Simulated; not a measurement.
# The antisite Si_C (site 1) in SiC (P6_3mc) at charge 0, part 2 of 2

How does the lattice of SiC (P6_3mc) respond to Si_C (site 1) at charge 0, and which states lie at the filling edge? The model is a cell of 108 host atoms with 1 C taken out and 1 Si put in.

Plane-wave PAW DFT, r2SCAN; relaxation and single points of a defect supercell.

So far: Starting point; Relaxation, r2SCAN.

## (3) Levels and charges at this geometry

Level of this step: plane-wave PAW DFT, r2SCAN; single point of a neutral defect supercell on the structure relaxed with r2SCAN; PAW set soft_1.

Defect states can disperse in a cell of this size, so the energy is taken again at a 2×2×2 shifted mesh, on the relaxed structure. This run also reports how far each state near the gap is spread.

The sampling is now a 2×2×2 shifted mesh.

Contents of q0.point/input.yaml:

```yaml
crystal:
  checkpoint: "../q0.relax.run"
  host: checkpoint
basis:
  ecutwfc: 500
  xc_grid: 2
hamiltonian:
  xc: r2scan
  pseudopotentials: { kind: paw, paw: { folder: soft_1 } }
kpoints:
  mp_grid: { grid: [2, 2, 2], shift: [0.5, 0.5, 0.5] }
scf:
  occupations: { method: fermi_dirac, width: 0.01 }
  max_iter: 100
output:
  forces: true
  eigenvalues: true
  charged_corrections:
    epsilon: [7.09, 7.09, 7.35]
    static_epsilon: [10.43, 10.43, 10.95]
    defect_position: [0.555556, 0.444444, 0.541528]
  eigenstates: { localisation: true }
  populations: true
  band_densities: [{ bands: [v1, v1] }, { bands: [c1, c1] }]
  write_density: true
  write_potential: true
  volumetric_format: npy
checkpoint:
  read: "../q0.relax.run"
  write: "../q0.point.run"
  compress: false
  write_wavefunctions: false
  write_every: 100000
```

On the command line:

```
$ dft run input.yaml --threads 8 --pin off --max-ram 15073MiB --backend cpu --events-out ev --progress --plain --runs-dir out
```

Numbers of over 12 decimals in the logs are rounded to 6 here.

The log of the run:

```text
[...]
crystal.checkpoint: the structure is that of <dir>, a `relax` run, at its step 6: its result, under r2scan at a charge of 0 e; 108 atoms read, 0 with a starting moment; crystal.structure_sha256 for this input is
[...]
Crystal: 108 atoms, lattice volume = 1116.095 Å³
Basis set: ecut = 500 eV, 28399 PW (Γ), exchange–correlation on 144×144×240 points (8 copies of the dense FFT grid, shifted against one another)
Bands: 324, of which v1, the nominal top of the filled ones, is band 216 counted from 1 (215 counted from 0)
Symmetry: 1 space group operations
[...]
k-points: 4 of 8 (time reversal used)
[...]
SCF iter   6: F=-48514.771811 eV  HF=-48514.771811 eV  |F-HF|=1.22e-8  |Δ(HF+E_count)|=   5.03e-8  Δρ=1.86e-6  dr2=4.32e-8  dr2_τ=3.95e-9  ethr=2.31e-11  ⟨swp⟩=15.8  Hψ=10232  notcnv=0
SCF 1 converged in 6 iterations: F = -48514.771811 eV  dr2 = 4.32e-8
[...]
SCF converged after 6 iterations
Free energy (F): -48514.771811 eV
[...]
Internal energy: -48514.771811 eV  (E = F + TS)
E sigma→0 (E₀):  -48514.771811 eV
Fermi energy:    11.050712 eV
[...]
--- Forces (eV/Å), atoms counted from 1 ---
  atom   1  Si     0.04048726    -0.02650093     0.03804108
  atom   2  Si    -0.04951214     0.01735754     0.03339915
  [... 8 atoms left out ...]
  atom  11  C     -0.09653944    -0.05283114    -0.03821439
  [... 11 atoms left out ...]
  atom  23  C     -0.04021501     0.06560700    -0.03859605
  [... 23 atoms left out ...]
  atom  47  C      0.00301349     0.04909801    -0.01883340
  [... 3 atoms left out ...]
  atom  51  Si     0.06458873    -0.03701536     0.02979165
  [... 1 atom left out ...]
  atom  53  Si     0.04638024    -0.00242106     0.02682178
  [... 5 atoms left out ...]
  atom  59  Si    -0.02870734     0.01180509    -0.02102231
  [... 29 atoms left out ...]
  atom  89  Si     0.04184211    -0.02010588     0.06242566
  [... 5 atoms left out ...]
  atom  95  C     -0.04394610    -0.03547281    -0.02701069
  [... 5 atoms left out ...]
  atom 101  Si     0.02318700    -0.03695890     0.02838927
  [... 5 atoms left out ...]
  atom 107  C     -0.00564260     0.10278291    -0.03725680
  [... 1 atom left out ...]
  max |Σ_I F_I| component: 4.51e-2 eV/Å
--- Band table (eV) ---
[...]
[... further k-points left out ...]
--- Löwdin populations: 108 sites ---
  site symbol       q [e]
     0     Si      2.9321
     1     Si      2.9294
  [... 8 atoms left out ...]
    10      C      4.9727
  [... 11 atoms left out ...]
    22      C      4.9717
  [... 23 atoms left out ...]
    46      C      4.9714
  [... 3 atoms left out ...]
    50     Si      3.1704
  [... 1 atom left out ...]
    52     Si      3.1734
  [... 5 atoms left out ...]
    58     Si      4.1953
  [... 29 atoms left out ...]
    88     Si      3.1757
  [... 5 atoms left out ...]
    94      C      4.9713
  [... 5 atoms left out ...]
   100     Si      3.1735
  [... 5 atoms left out ...]
   106      C      4.9727
  [... 1 atom left out ...]
  spilling = 0.010277 (of n_electrons = 432.000000)
--- Band densities, each state counted as filled ---
  window                                       electrons  max residual (eV)  cut levels
  bands: [v1, v1]                               2.000000             3.5e-9           0
  bands: [c1, c1]                               2.000000             3.3e-4           0
```

Wall time 1.8 min (8 threads of Arm Neoverse V1, shared host); peak memory 8.1 GiB; 14 min of CPU time.

Under r2SCAN at a 2×2×2 shifted mesh the largest force component on this structure is 0.10 eV/Å, so it isn't at rest in these settings.

States next to the filling edge at the first k-point, on the run's own zero (eigenstates.tsv). The participation number counts the atoms that a state is spread over, of 108; bands count from 0.

| spin | band | energy (eV) | occupation | participation | largest share on | share |
| --- | --- | --- | --- | --- | --- | --- |
| both | 210 | 8.874 | 2.00 | 70.0 | C12 | 0.03 |
| both | 211 | 8.967 | 2.00 | 67.1 | C72 | 0.03 |
| both | 212 | 9.070 | 2.00 | 73.8 | C31 | 0.03 |
| both | 213 | 9.292 | 2.00 | 23.0 | Si59 | 0.15 |
| both | 214 | 9.551 | 2.00 | 17.2 | Si59 | 0.17 |
| both | 215 | 9.722 | 2.00 | 13.2 | Si59 | 0.20 |
| both | 216 | 12.274 | 0.00 | 98.6 | Si51 | 0.02 |
| both | 217 | 12.315 | 0.00 | 97.0 | Si88 | 0.02 |
| both | 218 | 12.553 | 0.00 | 96.2 | Si76 | 0.02 |
| both | 219 | 12.610 | 0.00 | 94.0 | Si75 | 0.02 |
| both | 220 | 12.853 | 0.00 | 104.5 | Si59 | 0.02 |

Under r2SCAN at the first k-point of a 2×2×2 shifted mesh, the highest filled state is spread over 13 of 108 atoms, and the lowest empty one, 2.55 eV above it, is spread over 99 of 108 atoms.

Valence electrons by atom (Löwdin), nearest atoms first, with the excess over far atoms of the same element, which can also hold differences between inequivalent host sites (the log counts sites from 0):

| atom | distance from the centre (Å) | electrons | excess |
| --- | --- | --- | --- |
| Si59 | 0.03 | 4.195 | 1.255 |
| Si89 | 2.12 | 3.176 | 0.235 |
| Si53 | 2.13 | 3.173 | 0.233 |
| Si101 | 2.13 | 3.173 | 0.233 |
| Si51 | 2.17 | 3.170 | 0.230 |
| C47 | 3.12 | 4.971 | -0.009 |
| C95 | 3.12 | 4.971 | -0.009 |
| C11 | 3.12 | 4.973 | -0.008 |

Smooth density of the highest filled band in the ac plane at fractional y = 0.444, through the centre, with atoms of Si and C within 0.45 Å of it.

Values in units of 1e-2 Å⁻³, 13 rows by 16 columns, each cell a mean:
```
0.0 0.0 0.0 0.0 0.0 0.0 0.0 0.0 0.0 0.0 0.0 0.0 0.0 0.0 0.0 0.0
0.0 0.0 0.0 0.0 0.0 0.0 0.0 0.0 0.0 0.0 0.0 0.0 0.0 0.0 0.0 0.0
0.0 0.0 0.0 0.0 0.0 0.0 0.0 0.0 0.0 0.0 0.0 0.0 0.0 0.0 0.0 0.0
0.1 0.1 0.0 0.0 0.0 0.1 0.2 0.2 0.1 0.1 0.2 0.2 0.1 0.0 0.0 0.1
0.1 0.0 0.1 0.0 0.1 0.1 0.1 0.3 0.2 0.1 0.2 0.1 0.0 0.1 0.0 0.0
0.9 0.8 2.7 2.1 2.8 0.5 1.7 4.0 1.9 1.5 3.7 1.8 0.4 2.8 2.0 2.8
1.0 0.9 1.8 1.0 1.7 0.5 2.3 4.5 1.7 1.7 4.7 2.6 0.5 1.5 1.0 2.1
0.0 0.1 0.0 0.0 0.0 0.1 0.2 0.2 0.1 0.1 0.3 0.2 0.1 0.0 0.0 0.0
0.1 0.2 0.1 0.0 0.1 0.1 0.3 0.5 0.2 0.2 0.5 0.3 0.1 0.1 0.0 0.1
0.0 0.0 0.0 0.1 0.1 0.0 0.0 0.0 0.0 0.0 0.0 0.0 0.0 0.1 0.1 0.0
0.0 0.0 0.1 0.1 0.1 0.0 0.0 0.1 0.1 0.1 0.1 0.0 0.0 0.1 0.2 0.1
0.0 0.0 0.0 0.0 0.0 0.0 0.0 0.0 0.0 0.0 0.0 0.0 0.0 0.0 0.0 0.0
0.0 0.0 0.0 0.0 0.0 0.0 0.0 0.0 0.0 0.0 0.0 0.0 0.0 0.0 0.0 0.0
```
Columns run along a (9.2 Å), rows up along c (15.1 Å). Atoms in or near the plane, at fractional coordinates: Si at (0.22, 0.33), Si at (0.22, 0.67), C at (0.22, 0.21), C at (0.22, 0.54), Si at (0.56, 0.33), Si at (0.56, 0.68), C at (0.56, 0.21), Si at (0.56, 0.54), Si at (0.89, 0.33), Si at (0.89, 0.67), C at (0.89, 0.21), C at (0.89, 0.54).

Smooth density of the lowest empty band in the ac plane at fractional y = 0.444, through the centre, with atoms of Si and C within 0.45 Å of it.

Values in units of 1e-3 Å⁻³, 13 rows by 16 columns, each cell a mean:
```
1.4 1.3 2.3 2.4 2.2 1.5 1.3 3.0 4.0 4.0 3.1 1.0 0.8 1.6 2.0 2.2
0.6 0.6 0.6 0.5 0.5 0.8 1.0 0.9 1.0 0.9 0.7 0.7 0.6 0.4 0.4 0.6
1.4 1.3 2.9 3.1 2.3 1.3 1.1 4.6 9.0 9.4 5.3 1.2 0.6 1.7 2.8 2.8
1.0 0.7 2.6 3.7 2.6 1.5 1.0 2.0 8.0 9.3 3.2 1.0 1.3 2.1 3.9 3.3
1.8 1.9 1.9 0.8 1.9 2.3 1.4 1.1 1.2 1.9 3.5 3.4 3.2 2.0 0.7 1.5
0.6 0.7 1.6 1.9 2.3 0.9 0.6 2.1 2.3 1.7 1.8 1.0 1.0 2.0 2.1 1.7
1.4 1.3 1.6 1.9 1.9 2.3 2.6 2.6 1.6 0.9 1.1 1.0 1.7 2.8 2.1 1.4
1.0 0.7 0.8 1.0 1.0 1.2 1.5 1.6 2.1 1.9 1.0 0.7 0.6 0.9 1.2 1.2
1.1 0.9 1.2 0.8 1.0 1.3 1.5 2.2 1.6 1.1 0.8 0.7 1.1 1.2 0.8 1.3
1.5 1.4 1.6 1.6 1.0 1.9 2.4 2.3 2.7 2.6 0.9 0.9 1.5 1.9 1.5 1.6
1.9 1.6 2.0 2.5 2.2 2.0 1.5 0.9 2.6 3.5 2.4 2.9 2.0 1.2 3.0 3.3
2.4 2.4 0.9 0.2 0.8 1.9 2.0 0.8 0.2 0.6 2.5 4.5 2.9 0.5 0.2 1.0
1.0 1.0 1.7 1.5 1.3 1.1 1.1 1.7 2.1 2.2 1.7 0.8 1.5 1.4 1.4 1.6
```
Columns run along a (9.2 Å), rows up along c (15.1 Å). Atoms in or near the plane, at fractional coordinates: Si at (0.22, 0.33), Si at (0.22, 0.67), C at (0.22, 0.21), C at (0.22, 0.54), Si at (0.56, 0.33), Si at (0.56, 0.68), C at (0.56, 0.21), Si at (0.56, 0.54), Si at (0.89, 0.33), Si at (0.89, 0.67), C at (0.89, 0.21), C at (0.89, 0.54).

Valence density in the ac plane at fractional y = 0.444, through the centre, with atoms of Si and C within 0.45 Å of it. It is the smooth field of the valence electrons, not physical close to the nuclei.

Values in e/Å³, 13 rows by 16 columns, each cell a mean:
```
0.3 0.3 0.1 0.1 0.1 0.2 0.3 0.2 0.1 0.1 0.2 0.3 0.2 0.1 0.1 0.1
0.6 0.6 0.2 0.1 0.1 0.4 0.7 0.4 0.1 0.1 0.3 0.7 0.5 0.2 0.1 0.2
0.3 0.3 0.2 0.1 0.1 0.3 0.3 0.2 0.1 0.1 0.2 0.3 0.3 0.1 0.1 0.1
0.4 0.4 0.3 0.2 0.3 0.4 0.4 0.4 0.3 0.2 0.4 0.4 0.4 0.3 0.2 0.3
0.3 0.3 0.4 0.3 0.3 0.3 0.2 0.3 0.4 0.4 0.3 0.2 0.3 0.3 0.3 0.3
0.3 0.2 0.8 1.4 1.0 0.3 0.2 0.4 0.4 0.4 0.4 0.2 0.3 0.9 1.4 0.9
0.3 0.3 0.6 0.9 0.7 0.3 0.3 0.4 0.3 0.3 0.4 0.3 0.3 0.7 0.9 0.7
0.3 0.3 0.2 0.2 0.2 0.3 0.3 0.2 0.2 0.2 0.2 0.3 0.3 0.2 0.2 0.2
0.4 0.4 0.4 0.2 0.3 0.4 0.4 0.4 0.3 0.2 0.4 0.4 0.4 0.3 0.2 0.4
0.2 0.2 0.5 1.0 0.7 0.2 0.1 0.3 0.9 0.9 0.4 0.1 0.2 0.7 1.0 0.5
0.4 0.3 0.8 1.3 1.1 0.5 0.3 0.6 1.2 1.3 0.7 0.3 0.4 1.1 1.3 0.9
0.2 0.3 0.2 0.1 0.1 0.2 0.3 0.2 0.1 0.1 0.2 0.3 0.2 0.2 0.1 0.2
0.6 0.6 0.3 0.1 0.1 0.5 0.7 0.4 0.1 0.1 0.3 0.7 0.5 0.2 0.1 0.2
```
Columns run along a (9.2 Å), rows up along c (15.1 Å). Atoms in or near the plane, at fractional coordinates: Si at (0.22, 0.33), Si at (0.22, 0.67), C at (0.22, 0.21), C at (0.22, 0.54), Si at (0.56, 0.33), Si at (0.56, 0.68), C at (0.56, 0.21), Si at (0.56, 0.54), Si at (0.89, 0.33), Si at (0.89, 0.67), C at (0.89, 0.21), C at (0.89, 0.54).

## (4) Summary of results

```
charge                                                                 : 0
total moment                                                           : none, the run has no spin polarisation
energy gained in the first finished relaxation of this state as set up : 9.56 eV, from the randomly displaced start
largest displacement from the ideal sites                              : 0.28 Å
neighbours of Si59                                                     : Si 2.13, Si 2.14, Si 2.14, Si 2.14, C 3.12, C 3.12, C 3.12, C 3.12, C 3.13, C 3.13, C 3.14, C 3.15, C 3.15, Si 3.16 Å
move of Si59 off its site                                              : 0.03 Å
highest filled state at the first k-point                              : spread over 13 of 108 atoms
lowest empty state at the first k-point                                : 2.55 eV above it, spread over 99 of 108 atoms
```

At charge 0 the cell relaxes by 9.56 eV from its start (a figure that depends in part on that start) in its first finished relaxation; after the last one (r2SCAN) atoms stand up to 0.28 Å from the ideal sites; at the first k-point the highest filled state is spread over 13 of 108 atoms and the lowest empty one lies 2.55 eV above it. place-levels (r2SCAN) holds charge 0 at 0 μB, and puts (+1/0) at 0.12 eV and (0/−1) at 2.41 eV (with band filling) above the valence top, with a gap of 2.37 eV. The energy fell by 9.557 eV from the randomly displaced start; against the sites as typed, Si51 ends farthest off, by 0.28 Å. What this leaves open: r2SCAN makes the gap too small and tends to spread out bound carriers; force components of up to 0.10 eV/Å remain in a run at the final settings.

[Logs are printed without paths, hosts, clocks, repeated set-up lines and the standing remarks that a program may print on its own settings, such as how far it seeks lower states.]

[Hosts, paths, dates, database ids (printed as entryN), source tags and the programs' standing remarks are cut or masked in the printed files.]

[A defect's name tells the site on which it was built; relaxed atoms can leave that site.]

[For some hosts the program warned that the k-mesh of the response run may be too coarse for force constants and the static dielectric constant; such warnings are not shown here.]
